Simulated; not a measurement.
# V_Br (site 1) in BaBr2 (Pnma), charge −1, part 2 of 2

One charge state (−1) of a vacancy in BaBr2 (Pnma), run in a cell of 48 host atoms with 1 Br taken out.

Plane-wave PAW DFT, PBEsol; relaxation and single points of a defect supercell at fixed charge in a uniform background.

So far: The starting structure; Relaxation, PBEsol.

## Step 3: Single point

Level of this step: plane-wave PAW DFT, PBEsol; single point of a charged defect supercell on the structure relaxed with PBEsol.

The relaxed structure is kept and the sampling changed to a 2×2×2 shifted mesh. This run also reports how far each state near the gap is spread.

The sampling is now a 2×2×2 shifted mesh.

Input file qm1.point/input.yaml:

```yaml
crystal:
  checkpoint: "../qm1.relax.run"
  host: checkpoint
total_charge: -1
basis:
  ecutwfc: 420
  xc_grid: 2
hamiltonian:
  xc: pbesol
kpoints:
  mp_grid: { grid: [2, 2, 2], shift: [0.5, 0.5, 0.5] }
scf:
  occupations: { method: fermi_dirac, width: 0.01 }
  max_iter: 100
output:
  forces: true
  eigenvalues: true
  charged_corrections:
    epsilon: [3.83, 3.85, 3.88]
    static_epsilon: [11.31, 10.18, 11.19]
    defect_position: [0.450637, 0.625, 0.330853]
  eigenstates: { localisation: true }
  populations: true
  band_densities: [{ bands: [v1, v1] }, { bands: [c1, c1] }]
  write_density: true
  write_potential: true
  volumetric_format: npy
checkpoint:
  read: "../qm1.relax.run"
  write: "../qm1.point.run"
  compress: false
  write_wavefunctions: false
  write_every: 100000
```

Started as:

```bash
> dft run input.yaml --threads 4 --pin off --max-ram 6594MiB --backend cpu --events-out ev --progress --plain --runs-dir out
```

Numbers of over 12 decimals in the logs are rounded to 6 here.

What it wrote:

```text
[...]
crystal.checkpoint: the structure is that of <dir>, a `relax` run, at its step 6: its result, under pbesol at a charge of -1 e; 47 atoms read, 0 with a starting moment; crystal.structure_sha256 for this input is
[...]
Crystal: 47 atoms, lattice volume = 1571.826 Å³
Basis set: ecut = 420 eV, 30695 PW (Γ), exchange–correlation on 240×180×144 points (8 copies of the dense FFT grid, shifted against one another)
Bands: 236, of which v1, the nominal top of the filled ones, is band 189 counted from 1 (188 counted from 0)
Symmetry: 1 space group operations
[...]
k-points: 4 of 8 (time reversal used)
[...]
iter 1 solved again at ethr=1.87e-5 eV; its pass at ethr=3.10e-3 eV (dr2=7.06e-2 eV) is discarded
[...]
SCF iter   7: F=-178728.177001 eV  HF=-178728.177001 eV  |F-HF|=2.27e-9  |Δ(HF+E_count)|=   1.28e-7  Δρ=7.95e-7  dr2=2.33e-8  ethr=2.65e-11  ⟨swp⟩=16.8  Hψ=7809  notcnv=0
SCF 1 converged in 7 iterations: F = -178728.177001 eV  dr2 = 2.33e-8
[...]
SCF converged after 7 iterations
Free energy (F): -178728.177001 eV
[...]
Internal energy: -178728.177001 eV  (E = F + TS)
E sigma→0 (E₀):  -178728.177001 eV
Entropy (-TS):   -0.000000 eV (-0.000 meV/atom)
Fermi energy:    8.447439 eV
[...]
--- Forces (eV/Å), atoms counted from 1 ---
  atom   1  Ba    -0.03282829    -0.02042058    -0.01827133
  atom   2  Ba    -0.00577645    -0.00044392    -0.04481186
  [... 1 atom left out ...]
  atom   4  Ba     0.00466822    -0.03049294     0.02997662
  [... 2 atoms left out ...]
  atom   7  Ba     0.06131506    -0.03229853    -0.01575293
  atom   8  Ba     0.06148779     0.03082559    -0.01691341
  [... 7 atoms left out ...]
  atom  16  Br    -0.04189254    -0.01192924    -0.04186167
  atom  17  Br    -0.03993685     0.01163957    -0.04262549
  [... 3 atoms left out ...]
  atom  21  Br     0.01545218     0.02592362     0.04537107
  [... 1 atom left out ...]
  atom  23  Br    -0.00121921     0.00052438    -0.00044142
  [... 2 atoms left out ...]
  atom  26  Ba     0.00348227     0.03196317     0.02899780
  [... 1 atom left out ...]
  atom  28  Ba    -0.01527396     0.00142529    -0.02900428
  [... 15 atoms left out ...]
  atom  44  Br     0.01626163    -0.02666259     0.04431067
  [... 3 atoms left out ...]
  max |Σ_I F_I| component: 2.62e-5 eV/Å
[...]
F Makov-Payne    = n/a  (the rows are of the electrons' constant alone; dft place-levels tells what screens the charge)
[...]
--- Band table (eV) ---
[...]
[... further k-points left out ...]
--- Löwdin populations: 47 sites ---
  site symbol       q [e]
     0     Ba      8.4099
     1     Ba      8.4042
  [... 1 atom left out ...]
     3     Ba      8.4520
  [... 2 atoms left out ...]
     6     Ba      8.5169
     7     Ba      8.5181
  [... 7 atoms left out ...]
    15     Br      7.6659
    16     Br      7.6660
  [... 3 atoms left out ...]
    20     Br      7.6670
  [... 1 atom left out ...]
    22     Br      7.6722
  [... 2 atoms left out ...]
    25     Ba      8.4514
  [... 1 atom left out ...]
    27     Ba      8.5542
  [... 15 atoms left out ...]
    43     Br      7.6670
  [... 3 atoms left out ...]
  spilling = 0.013610 (of n_electrons = 378.000000)
--- Band densities, each state counted as filled ---
  window                                       electrons  max residual (eV)  cut levels
  bands: [v1, v1]                               2.000000             2.4e-9           0
  bands: [c1, c1]                               2.000000             3.1e-4           0
```

Wall time 2.6 min (4 threads of Arm Neoverse V1, shared host); peak memory 5 GiB.

The column dr2 measures how far the density is from self-consistency, as an energy; F and HF (Harris–Foulkes) agree once it is small.

Under PBEsol at a 2×2×2 shifted mesh the largest force component on this structure is 0.08 eV/Å.

From eigenstates.tsv, first k-point; energies on the run's zero. The participation number counts the atoms that a state is spread over, of 47; bands count from 0.

| spin | band | energy (eV) | occupation | participation | largest share on | share |
| --- | --- | --- | --- | --- | --- | --- |
| both | 183 | 4.046 | 2.00 | 22.7 | Br42 | 0.12 |
| both | 184 | 4.079 | 2.00 | 28.7 | Br33 | 0.06 |
| both | 185 | 4.093 | 2.00 | 24.9 | Br43 | 0.06 |
| both | 186 | 4.113 | 2.00 | 28.5 | Br40 | 0.06 |
| both | 187 | 4.120 | 2.00 | 22.5 | Br21 | 0.09 |
| both | 188 | 8.244 | 2.00 | 10.9 | Ba28 | 0.17 |
| both | 189 | 8.608 | 0.00 | 39.0 | Ba5 | 0.05 |
| both | 190 | 8.979 | 0.00 | 33.9 | Ba2 | 0.05 |
| both | 191 | 9.000 | 0.00 | 38.2 | Ba31 | 0.04 |
| both | 192 | 9.039 | 0.00 | 34.7 | Ba1 | 0.06 |
| both | 193 | 9.136 | 0.00 | 35.5 | Ba8 | 0.05 |

Under PBEsol at the first k-point of a 2×2×2 shifted mesh, the highest filled state is spread over 11 of 47 atoms, and the lowest empty one, 0.36 eV above it, is spread over 39 of 47 atoms.

Valence electrons by atom (Löwdin), nearest atoms first, with the excess over far atoms of the same element, which can also hold differences between inequivalent host sites (the log counts sites from 0):

| atom | distance from the centre (Å) | electrons | excess |
| --- | --- | --- | --- |
| Ba28 | 3.02 | 8.554 | 0.145 |
| Ba8 | 3.28 | 8.518 | 0.109 |
| Ba7 | 3.28 | 8.517 | 0.108 |
| Ba26 | 3.69 | 8.451 | 0.043 |
| Ba4 | 3.69 | 8.452 | 0.043 |
| Br44 | 3.75 | 7.667 | -0.007 |
| Br21 | 3.75 | 7.667 | -0.007 |
| Br17 | 3.80 | 7.666 | -0.008 |

Smooth density of the highest filled band in the ac plane at fractional y = 0.625, through the centre, with atoms of Ba and Br within 0.45 Å of it.

Values in units of 1e-2 Å⁻³, 13 rows by 16 columns, each cell a mean:
```
0.0 0.0 0.0 0.0 0.0 0.1 0.1 0.1 0.1 0.0 0.0 0.0 0.0 0.0 0.0 0.0
0.0 0.0 0.0 0.1 0.1 0.0 0.0 0.1 0.2 0.1 0.1 0.1 0.0 0.0 0.0 0.0
0.0 0.0 0.1 0.2 0.1 0.0 0.0 0.1 0.4 0.5 0.3 0.1 0.0 0.0 0.0 0.0
0.0 0.0 0.2 0.3 0.1 0.0 0.0 0.1 0.4 1.9 0.6 0.1 0.0 0.0 0.0 0.0
0.0 0.0 0.3 0.5 0.1 0.0 0.1 0.1 0.5 2.2 0.6 0.1 0.0 0.0 0.0 0.1
0.1 0.1 0.1 0.2 0.2 0.2 0.8 1.0 0.5 0.4 0.1 0.1 0.0 0.0 0.0 0.1
0.0 0.0 0.0 0.0 0.1 0.8 2.4 3.5 1.7 0.2 0.0 0.0 0.0 0.0 0.0 0.0
0.0 0.0 0.0 0.0 0.3 1.9 3.7 4.2 2.7 0.5 0.0 0.0 0.0 0.0 0.0 0.0
0.0 0.0 0.0 0.0 0.4 2.1 3.6 3.7 2.6 0.8 0.1 0.0 0.0 0.0 0.0 0.0
0.0 0.0 0.0 0.0 0.3 1.4 2.5 2.9 2.4 0.9 0.1 0.0 0.0 0.0 0.0 0.0
0.0 0.1 0.1 0.1 0.1 0.7 1.4 2.0 1.9 0.7 0.1 0.1 0.1 0.0 0.0 0.0
0.0 0.1 0.1 0.0 0.0 0.3 0.6 0.9 0.9 0.3 0.0 0.1 0.2 0.0 0.0 0.0
0.0 0.0 0.0 0.0 0.0 0.2 0.2 0.2 0.1 0.0 0.0 0.0 0.1 0.0 0.0 0.0
```
Columns run along a (16.3 Å), rows up along c (9.8 Å). Atoms in or near the plane, at fractional coordinates: Ba at (0.31, 0.90), Ba at (0.06, 0.62), Br at (0.20, 0.17), Br at (0.01, 0.93), Br at (0.26, 0.58), Ba at (0.81, 0.88), Ba at (0.55, 0.59), Br at (0.70, 0.17), Br at (0.95, 0.34), Br at (0.51, 0.92), Br at (0.75, 0.57).

Smooth density of the lowest empty band in the ac plane at fractional y = 0.625, through the centre, with atoms of Ba and Br within 0.45 Å of it.

Values in units of 1e-3 Å⁻³, 13 rows by 16 columns, each cell a mean:
```
0.5 0.5 0.6 0.7 1.0 2.3 0.8 0.3 0.2 0.5 1.1 2.6 2.5 3.4 2.2 1.0
0.7 0.4 0.9 1.8 2.1 1.2 1.0 0.6 0.2 0.2 1.3 4.7 3.8 3.0 4.4 1.6
3.4 1.5 1.4 2.1 4.0 3.0 1.7 1.3 0.3 0.2 1.2 4.0 3.9 4.2 5.8 4.7
9.3 3.9 1.9 1.2 1.7 1.7 1.6 2.4 0.9 0.5 1.1 2.7 2.4 2.2 4.4 7.3
6.8 3.0 2.5 0.5 0.5 0.7 1.1 3.3 2.2 0.7 1.0 1.9 1.1 0.8 2.6 6.2
1.7 6.6 4.4 0.6 0.2 0.2 0.3 0.8 0.8 2.1 1.2 0.4 0.4 0.4 1.2 2.0
1.6 6.8 3.6 0.4 0.3 0.5 0.2 0.7 0.7 2.1 1.0 0.3 0.5 1.3 1.0 0.5
1.1 2.8 1.8 0.7 1.5 1.4 0.4 1.0 0.7 0.3 0.4 0.5 2.6 3.7 1.2 0.2
1.3 1.7 0.7 0.6 2.0 1.8 0.6 0.9 0.7 0.2 0.2 0.8 3.4 3.7 0.7 0.3
2.6 2.4 0.4 0.5 2.0 1.6 0.5 0.7 0.6 0.2 0.1 0.4 1.6 1.7 0.3 0.5
4.6 4.6 0.7 0.7 2.3 1.5 0.5 0.4 0.5 0.6 0.3 0.4 0.4 0.7 0.3 0.9
4.5 5.1 0.8 0.5 2.0 2.2 0.7 0.2 0.6 1.3 0.7 0.4 0.3 1.0 0.7 0.9
1.2 2.4 0.6 0.3 1.8 3.8 1.1 0.1 0.3 1.1 0.9 0.6 1.0 2.3 1.2 0.3
```
Columns run along a (16.3 Å), rows up along c (9.8 Å). Atoms in or near the plane, at fractional coordinates: Ba at (0.31, 0.90), Ba at (0.06, 0.62), Br at (0.20, 0.17), Br at (0.01, 0.93), Br at (0.26, 0.58), Ba at (0.81, 0.88), Ba at (0.55, 0.59), Br at (0.70, 0.17), Br at (0.95, 0.34), Br at (0.51, 0.92), Br at (0.75, 0.57).

Electrostatic potential energy in the ac plane at fractional y = 0.625, through the centre, with atoms of Ba and Br within 0.45 Å of it. With pseudopotentials it is smooth inside the atoms' cores, unlike the true potential.

Values in eV, 13 rows by 16 columns, each cell a mean:
```
-55   5  10   6 -21 -27   3 -18 -51   5  10   6 -17 -20   4 -26
-36   7  10   5 -27 -33   1 -16 -48   6  10   4 -30 -33   1 -13
  5   7   9   7  -7 -11   6   7   2   9  10   6 -14 -18   5   8
 -6 -11   6   8   5   7   9   7  -1   2   9   8   5   5   8   7
-26 -34   0  -8 -34   6   9   2 -28 -21   6  -9 -18   8  10   5
-21 -28   2 -22 -58   3  10   1 -33 -26   5 -35 -51   7  10   6
  2   0   8   4  -9   9  11   7  -9  -5   8  -6 -15   9  10   8
  7   9  10  10   9  10  12  11   9   8  10  10   9   9  -1 -21
  3  10  10  10  10  10  12  12  11  11  10  10  10   9 -23 -60
  8  10   2 -12   8  11  12  12  12  11   4 -10   8  10  -1 -21
 10   9 -23 -58   3  11  12  12  11  10 -20 -58   2  10  10   9
  9   9  -6 -30   6   9  11  11  10   9  -6 -34   6  10  10  10
 -5   9   9   7   2   1   8   7   3   9   9   7   5   4   9   4
```
Columns run along a (16.3 Å; values clipped at the 3rd and 97th percentile), rows up along c (9.8 Å). Atoms in or near the plane, at fractional coordinates: Ba at (0.31, 0.90), Ba at (0.06, 0.62), Br at (0.20, 0.17), Br at (0.01, 0.93), Br at (0.26, 0.58), Ba at (0.81, 0.88), Ba at (0.55, 0.59), Br at (0.70, 0.17), Br at (0.95, 0.34), Br at (0.51, 0.92), Br at (0.75, 0.57).

From the caveats of place-levels on the PBEsol run of this state at a 2×2×2 shifted mesh, each cut to its opening words:

- charge −1: how wide its charge is, is not read beside other atoms or cores, and a band state would take no correction
- charge −1: a band-filling correction moves a carrier to the host's band edge, which changes its energy by -0.042 eV
- charge −1: its displacements don't fall off away from the defect: farther atoms stand 0.048 Å off the host's places

## Step 4: What came out

| Property | Result |
| --- | --- |
| charge | −1 |
| total moment | none, the run has no spin polarisation |
| energy gained in the first finished relaxation of this state as set up | 0.16 eV, from the randomly displaced start |
| largest displacement from the ideal sites | 0.32 Å |
| atoms nearest to the centre | Ba 3.02, Ba 3.28, Ba 3.28, Ba 3.69, Ba 3.69, Br 3.75, Br 3.75, Br 3.80, Br 3.81 Å |
| highest filled state at the first k-point | spread over 11 of 47 atoms |
| lowest empty state at the first k-point | 0.36 eV above it, spread over 39 of 47 atoms |

At charge −1 the cell relaxes by 0.16 eV from its start (a figure that depends in part on that start) in its first finished relaxation; after the last one (PBEsol) atoms stand up to 0.32 Å from the ideal sites; at the first k-point the highest filled state is spread over 11 of 47 atoms and the lowest empty one lies 0.36 eV above it. place-levels (PBEsol) holds charge −1 at 0 μB, and puts (0/−1) at 4.28 eV (with band filling) above the valence top, with a gap of 4.17 eV. The energy fell by 0.158 eV from the randomly displaced start; against the sites as typed, Ba28 ends farthest off, by 0.32 Å, once the mean shift is taken out. Under PBEsol at a 2×2×2 shifted mesh, the place-levels run that reads this state adds a band-filling term of -0.04 eV, which it does where it finds carriers beyond a band edge of the host. Filled and empty levels lie under 1 eV apart, and no spin-polarised run was made, so a triplet could lie lower. Keep in mind: PBEsol makes the gap too small and tends to spread out bound carriers; spin–orbit coupling, which can matter with heavy atoms, is left out.

[Logs are printed without paths, hosts, clocks, repeated set-up lines and the standing remarks that a program may print on its own settings, such as how far it seeks lower states.]

[Hosts, paths, dates, database ids (printed as entryN), source tags and the programs' standing remarks are cut or masked in the printed files.]

[A defect's name tells the site on which it was built; relaxed atoms can leave that site.]

[For some hosts the program warned that the k-mesh of the response run may be too coarse for force constants and the static dielectric constant; such warnings are not shown here.]
